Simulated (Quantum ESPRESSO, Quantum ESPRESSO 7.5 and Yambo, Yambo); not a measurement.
**Si3N4 (Fd-3m): G0W0 with Yambo, start to end**

Aim: the G0W0 gap of Si3N4 (Fd-3m) on PBE, step by step.

Program: Quantum ESPRESSO 7.5 and Yambo 5.3.0. Level of theory: PBE and many-body steps on it, plane waves. Results are calculated unless marked as measured.

**What was measured.**

- Gap 4.3 ± 0.25 eV: gap from soft X-ray absorption and emission edges; soft X-ray absorption and emission spectroscopy; powder (earlier literature measurement) (quoted in “Photoluminescence and electronic transitions in cubic silicon nitride”, 2016, pmc:4698759).

Report form: the programs' logs are mostly left out.

### Step 1. The structure

Symmetry: Fd-3m, No. 227, cubic system. The conventional cell has a = 7.787 Å, b = 7.787 Å, c = 7.787 Å, α = 90.00°, β = 90.00°, γ = 90.00°. Si has 6 N at 1.89 Å nearest. Nearest to Si lie 4 N at 1.79 Å. Nearest to N lie 4 Si at 1.79 to 1.89 Å. Farther neighbours and most contacts between anions are not listed.

The cell and positions are those that the Materials Project relaxed with its own functionals (PBE, PBE+U or r2SCAN), kept fixed. This is not the form that Si3N4 usually takes at ambient conditions.

### Step 2. Ground state

This step: Quantum ESPRESSO 7.5; DFT, PBE, plane waves, norm-conserving pseudopotentials.

The ground-state density comes first.

pw.in reads:

```
&control
  calculation = 'scf'
  prefix = 'x'
  outdir = 'o'
  pseudo_dir = 'pseudo'
/
&system
  ibrav = 0
  nat = 14
  ntyp = 2
  ecutwfc = 72.0
  nbnd = 43
  force_symmorphic = .true.
/
&electrons
  conv_thr = 1e-10
  electron_maxstep = 80
  mixing_beta = 0.5
/
ATOMIC_SPECIES
  Si 28.085 Si.upf
  N 14.007 N.upf
CELL_PARAMETERS angstrom
  -0.0000000000 3.8937180000 3.8937180000
  3.8937180000 0.0000000000 3.8937180000
  3.8937180000 3.8937180000 -0.0000000000
ATOMIC_POSITIONS crystal
  Si 0.1250000000 0.1250000000 0.6250000000
  Si 0.1250000000 0.6250000000 0.1250000000
  Si 0.6250000000 0.1250000000 0.1250000000
  Si 0.1250000000 0.1250000000 0.1250000000
  Si 0.7500000000 0.7500000000 0.7500000000
  Si 0.5000000000 0.5000000000 0.5000000000
  N 0.3675630000 0.3675630000 0.3675630000
  N 0.3526890000 0.8824370000 0.8824370000
  N 0.8824370000 0.8824370000 0.3526890000
  N 0.8824370000 0.3526890000 0.8824370000
  N 0.3675630000 0.3675630000 0.8973110000
  N 0.3675630000 0.8973110000 0.3675630000
  N 0.8824370000 0.8824370000 0.8824370000
  N 0.8973110000 0.3675630000 0.3675630000
K_POINTS automatic
  4 4 4 0 0 0
```

The run is started by

```bash
$ OMP_NUM_THREADS=1 mpirun -n 16 pw.x -nk 8 -in pw.in > pw.out
```

The job ended after 9.2 s (16 MPI ranks of Arm Neoverse V2, shared host; peak memory 1.2 GiB).

This step gave:

```yaml
total_energy: -2962.3217 eV
gap: 3.398 eV
k_of_the_valence_top: 0, 0.25, -0.25
k_of_the_conduction_bottom: 0, 0, 0
least_direct_gap: 3.406 eV
```

The gap is indirect, with the least direct gap 0.008 eV higher.

### Step 3. Bands along the symmetry lines

Levels along a band path, at the cheap level, show where the edges lie and whether the meshes to come will hold them.

pw.in: that of step 2 with these lines changed.

```diff
@@ -1,3 +1,3 @@
 &control
-  calculation = 'scf'
+  calculation = 'bands'
   prefix = 'x'
@@ -11,3 +11,3 @@
   ecutwfc = 72.0
-  nbnd = 43
+  nbnd = 38
   force_symmorphic = .true.
@@ -15,5 +15,6 @@
 &electrons
-  conv_thr = 1e-10
+  conv_thr = 1e-9
   electron_maxstep = 80
-  mixing_beta = 0.5
+  diago_full_acc = .true.
+  diago_thr_init = 5e-6
 /
@@ -41,3 +42,53 @@
   N 0.8973110000 0.3675630000 0.3675630000
-K_POINTS automatic
-  4 4 4 0 0 0
+K_POINTS crystal
+  50
+  0.00000000 0.00000000 0.00000000 1
+  0.06250000 0.00000000 0.06250000 1
+  0.12500000 0.00000000 0.12500000 1
+  0.18750000 0.00000000 0.18750000 1
+  0.25000000 0.00000000 0.25000000 1
+  0.31250000 0.00000000 0.31250000 1
+  0.37500000 0.00000000 0.37500000 1
+  0.43750000 0.00000000 0.43750000 1
+  0.50000000 0.00000000 0.50000000 1
+  0.51562500 0.03125000 0.51562500 1
+  0.53125000 0.06250000 0.53125000 1
+  0.54687500 0.09375000 0.54687500 1
+  0.56250000 0.12500000 0.56250000 1
+  0.57812500 0.15625000 0.57812500 1
+  0.59375000 0.18750000 0.59375000 1
+  0.60937500 0.21875000 0.60937500 1
+  0.62500000 0.25000000 0.62500000 1
+  0.37500000 0.37500000 0.75000000 1
+  0.32812500 0.32812500 0.65625000 1
+  0.28125000 0.28125000 0.56250000 1
+  0.23437500 0.23437500 0.46875000 1
+  0.18750000 0.18750000 0.37500000 1
+  0.14062500 0.14062500 0.28125000 1
+  0.09375000 0.09375000 0.18750000 1
+  0.04687500 0.04687500 0.09375000 1
+  0.00000000 0.00000000 0.00000000 1
+  0.06250000 0.06250000 0.06250000 1
+  0.12500000 0.12500000 0.12500000 1
+  0.18750000 0.18750000 0.18750000 1
+  0.25000000 0.25000000 0.25000000 1
+  0.31250000 0.31250000 0.31250000 1
+  0.37500000 0.37500000 0.37500000 1
+  0.43750000 0.43750000 0.43750000 1
+  0.50000000 0.50000000 0.50000000 1
+  0.50000000 0.46875000 0.53125000 1
+  0.50000000 0.43750000 0.56250000 1
+  0.50000000 0.40625000 0.59375000 1
+  0.50000000 0.37500000 0.62500000 1
+  0.50000000 0.34375000 0.65625000 1
+  0.50000000 0.31250000 0.68750000 1
+  0.50000000 0.28125000 0.71875000 1
+  0.50000000 0.25000000 0.75000000 1
+  0.50000000 0.21875000 0.71875000 1
+  0.50000000 0.18750000 0.68750000 1
+  0.50000000 0.15625000 0.65625000 1
+  0.50000000 0.12500000 0.62500000 1
+  0.50000000 0.09375000 0.59375000 1
+  0.50000000 0.06250000 0.56250000 1
+  0.50000000 0.03125000 0.53125000 1
+  0.50000000 0.00000000 0.50000000 1
```

The run is started by

```bash
$ OMP_NUM_THREADS=1 mpirun -n 16 pw.x -nk 16 -in pw.in > pw.out
```

The job ended after 14 s (16 MPI ranks; peak memory 1.7 GiB).

This step gave:

| Item | Value |
| --- | --- |
| gap | 3.370 eV |
| k of the valence top | 0.1875, 0.1875, 0.375 |
| k of the conduction bottom | 0, 0, 0 |
| least direct gap | 3.406 eV |

The gap is 3.370 eV, −0.028 eV from the run before at this level.

Electronic bands along the path, in eV, zero at the top of the highest filled band:

| point | band 29 | band 30 | band 31 | band 32 | band 33 | band 34 | band 35 | band 36 |
| --- | --- | --- | --- | --- | --- | --- | --- | --- |
| Γ | -0.16 | -0.04 | -0.04 | -0.04 | 3.37 | 3.37 | 3.37 | 4.91 |
| halfway | -0.58 | -0.56 | -0.56 | -0.25 | 4.41 | 4.96 | 4.96 | 6.00 |
| X | -1.10 | -1.10 | -0.43 | -0.43 | 6.65 | 6.65 | 6.96 | 6.96 |
| halfway | -1.28 | -1.15 | -0.60 | -0.35 | 6.63 | 6.68 | 6.96 | 6.99 |
| U | -1.44 | -1.20 | -0.96 | -0.22 | 6.22 | 6.67 | 6.94 | 7.15 |
| jump to K | -1.44 | -1.20 | -0.96 | -0.22 | 6.22 | 6.67 | 6.94 | 7.15 |
| halfway | -0.76 | -0.74 | -0.58 | 0.00 | 4.56 | 4.73 | 4.94 | 6.33 |
| Γ | -0.16 | -0.04 | -0.04 | -0.04 | 3.37 | 3.37 | 3.37 | 4.91 |
| halfway | -0.49 | -0.44 | -0.14 | -0.14 | 4.11 | 4.37 | 4.37 | 5.99 |
| L | -0.47 | -0.47 | -0.34 | -0.34 | 4.95 | 5.79 | 5.79 | 6.27 |
| halfway | -1.23 | -1.12 | -0.41 | -0.34 | 5.67 | 6.26 | 6.34 | 6.89 |
| W | -1.04 | -1.04 | -0.73 | -0.73 | 6.66 | 6.66 | 7.17 | 7.17 |
| halfway | -1.25 | -1.25 | -0.53 | -0.53 | 6.70 | 6.70 | 6.99 | 6.99 |
| X | -1.10 | -1.10 | -0.43 | -0.43 | 6.65 | 6.65 | 6.96 | 6.96 |

### Step 4. Empty states on the mesh, 4×4×4 mesh, 206 bands

The sums over transitions need many empty states on a uniform mesh; this step solves for them.

pw.in reads:

```
&control
  calculation = 'nscf'
  prefix = 'x'
  outdir = 'o'
  pseudo_dir = 'pseudo'
/
&system
  ibrav = 0
  nat = 14
  ntyp = 2
  ecutwfc = 72.0
  nbnd = 206
  force_symmorphic = .true.
/
&electrons
  conv_thr = 1e-9
  electron_maxstep = 80
  diago_full_acc = .true.
  diago_thr_init = 5e-6
/
ATOMIC_SPECIES
  Si 28.085 Si.upf
  N 14.007 N.upf
CELL_PARAMETERS angstrom
  -0.0000000000 3.8937180000 3.8937180000
  3.8937180000 0.0000000000 3.8937180000
  3.8937180000 3.8937180000 -0.0000000000
ATOMIC_POSITIONS crystal
  Si 0.1250000000 0.1250000000 0.6250000000
  Si 0.1250000000 0.6250000000 0.1250000000
  Si 0.6250000000 0.1250000000 0.1250000000
  Si 0.1250000000 0.1250000000 0.1250000000
  Si 0.7500000000 0.7500000000 0.7500000000
  Si 0.5000000000 0.5000000000 0.5000000000
  N 0.3675630000 0.3675630000 0.3675630000
  N 0.3526890000 0.8824370000 0.8824370000
  N 0.8824370000 0.8824370000 0.3526890000
  N 0.8824370000 0.3526890000 0.8824370000
  N 0.3675630000 0.3675630000 0.8973110000
  N 0.3675630000 0.8973110000 0.3675630000
  N 0.8824370000 0.8824370000 0.8824370000
  N 0.8973110000 0.3675630000 0.3675630000
K_POINTS automatic
  4 4 4 0 0 0
```

The run is started by

```bash
$ OMP_NUM_THREADS=1 mpirun -n 16 pw.x -nk 4 -in pw.in > pw.out
```

The job ended after 17 s (16 MPI ranks; peak memory 1.5 GiB; 3.6 min of CPU time).

Numbers from this step:

- gap: 3.398 eV
- k of the valence top: 0, 0.25, -0.25
- k of the conduction bottom: 0, 0, 0
- least direct gap: 3.406 eV
- k points computed: 8
- lowest point of the top converged band, above the valence top: 62.2658 eV

On this mesh the gap is 3.398 eV.

### Step 5. Conversion and set-up

This step: Yambo 5.3.0; conversion and set-up on PBE, plane waves, norm-conserving pseudopotentials.

The states are converted to the many-body program's format and the q mesh is built.

The run is started by

```bash
$ (cd o/x.save; p2y > p2y.log; mv SAVE ../..); yambo > setup.log
```

### Step 6. Screening and self-energy, 4×4×4 mesh, 206 bands, screening to 122.5 eV

Now the one-shot GW correction: screening in the RPA, then the self-energy of the levels asked for.

This step: G0W0 on PBE, plane waves, norm-conserving pseudopotentials.

gw1.in reads:

```
HF_and_locXC
gw0
dyson
ppa
em1d
rim_cut
RandQpts= 1000000
RandGvec= 1 RL
EXXRLvcs= 72 Ry
VXCRLvcs= 288 Ry
Chimod= "HARTREE"
% BndsRnXp
 1 | 206 |
%
NGsBlkXp= 9 Ry
% LongDrXp
 1 | 1 | 1 |
%
% GbndRnge
 1 | 206 |
%
DysSolver= "n"
ExtendOut
PPAPntXp= 27.21138 eV
% QPkrange
 6 | 6 | 31 | 34 |
 1 | 1 | 31 | 34 |
%
```

The run is started by

```bash
$ OMP_NUM_THREADS=2 mpirun -n 8 yambo -F gw1.in -J gw1 -C gw1 > gw1.log
```

Numbers from this step:

```yaml
g0w0_gap_on_the_points_computed: 4.356 eV
starting_gap_on_the_mesh: 3.398 eV
k_of_the_valence_top: 0, 0.25, -0.25
k_of_the_conduction_bottom: 0, 0, 0
least_direct_g0w0_gap_on_the_computed_points: 4.404 eV
z_at_the_valence_top: 0.8106
z_at_the_conduction_bottom: 0.8415
```

The gap on the mesh goes from 3.40 eV to 4.36 eV, a correction of +0.96 eV.

Limits: finite bands, cutoff and mesh. v1 is the top filled band, c1 the lowest empty one. Levels before and after the correction, in eV, zero at the valence-band top of each column:

|  | conduction bottom | valence top |
| --- | --- | --- |
| Kohn-Sham | 3.40 | 0.00 |
| G0W0 | 4.36 | 0.00 |

|  | level | energy (eV) |
| --- | --- | --- |
| Kohn-Sham | Γ v2-v1 | -0.008 |
| Kohn-Sham | Γ c1-c2 | 3.398 |
| Kohn-Sham | (0 0.25 -0.25) v2 | -0.842 |
| Kohn-Sham | (0 0.25 -0.25) v1 | 0.000 |
| Kohn-Sham | (0 0.25 -0.25) c1 | 5.115 |
| Kohn-Sham | (0 0.25 -0.25) c2 | 5.618 |
| G0W0 | Γ v2-v1 | -0.047 |
| G0W0 | Γ c1-c2 | 4.356 |
| G0W0 | (0 0.25 -0.25) v2 | -0.983 |
| G0W0 | (0 0.25 -0.25) v1 | 0.000 |
| G0W0 | (0 0.25 -0.25) c1 | 6.177 |
| G0W0 | (0 0.25 -0.25) c2 | 6.794 |

### Step 7. Where the time went

Times are wall times on the hardware named with each run, good to a factor of about two.

| step | time | memory (GiB) |
| --- | --- | --- |
| ground state | 9.2 s | 1.2 |
| bands along the symmetry lines | 14 s | 1.7 |
| empty states on the mesh | 17 s | 1.5 |

### Step 8. Results

```
PBE gap                              : 3.37 eV, indirect (only 36 meV under the direct gap)
G0W0 gap on the mesh                 : 4.36 eV
G0W0 gap over the zone (rigid shift) : 4.33 eV
GW settings                          : 4×4×4 mesh, 206 bands, screening to 122.5 eV, Godby-Needs plasmon pole
known limits                         : not at the basis limit
```

**Reading.** G0W0 moves the gap on the mesh from 3.40 eV to 4.36 eV (+0.96 eV), with Z of 0.81 and 0.84 at the edges. The mesh misses the band edges by 0.03 eV in all; a rigid shift gives 4.33 eV for the zone. Only 2 of the mesh's irreducible points were corrected, so a valley elsewhere could overtake. The dearest step here is «screening and self-energy». Against experiment, by G0W0@PBE: the gap of 4.33 eV lies +0.03 eV from the measured 4.3 ± 0.25 eV (electronic, quoted 2016). The calculation has static nuclei and no excitons; a measured gap holds zero-point and thermal motion, which mostly lowers it. Bands and cutoff are finite, so the gap is not at the basis limit. The miss can reach some tenths of an eV and take either sign; the mesh is an error of its own. In the G0W0 run levels were corrected at 2 k points alone, so a gap called «on the mesh» is the least over those, and an edge elsewhere would be missed.

[Paths, hosts, dates, memory and timing lines, banners, echoed tables and standing remarks are left out of the program output.]

[Logs are printed without paths, hosts, clocks, repeated set-up lines and the standing remarks that a program may print on its own settings, such as how far it seeks lower states.]

[Runs of the session that timed out or met a known fault of the program may be left out.]

[Hosts, paths, dates, database ids (printed as entryN), source tags and the programs' standing remarks are cut or masked in the printed files.]
